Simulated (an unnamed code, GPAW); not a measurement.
SnGeTeSe sheet (Pm):

```xyz
4
Lattice="4.5591 0.0000 0.0000 0.0000 4.2848 0.0000 0.0000 0.0000 18.9097" Properties=species:S:1:pos:R:3 pbc="T T T"
Te    0.4920    0.0000   10.9065
Sn    0.0144    0.0000    8.0033
Se    2.6696    2.1424    8.0790
Ge    2.4015    2.1424   10.6177
```

Question: How large are the leading components of χ(2) far below the gap, by density functional theory with revPBE, without spin-orbit coupling?

Answer: By program:

```tsv
component	GPAW, revPBE, without local fields, mesh 12×18×1 (nm·pm/V)
xxx	30.3
xxz	136.6
xyy	1044.3
xzz	63.7
```

Sizes are given without sign. The space group Pm has no centre of inversion. A semilocal gap that is too small makes χ(2) too large.

Cells made by substitution are models, which may or may not match a known phase.

Measured cost (revPBE, SnGeTeSe, 4 atoms), on 1 thread of Arm Neoverse V1, shared host:

| program | run | k-mesh | cutoff | wall time |
| --- | --- | --- | --- | --- |
| unnamed code | cell relaxation | 5×6×1 | 420 eV | 4.9 min |

Each time is that of one step. Some steps read the files of earlier runs, which need not all be listed here.

[Logs are printed without paths, hosts, clocks, repeated set-up lines and the standing remarks that a program may print on its own settings, such as how far it seeks lower states.]
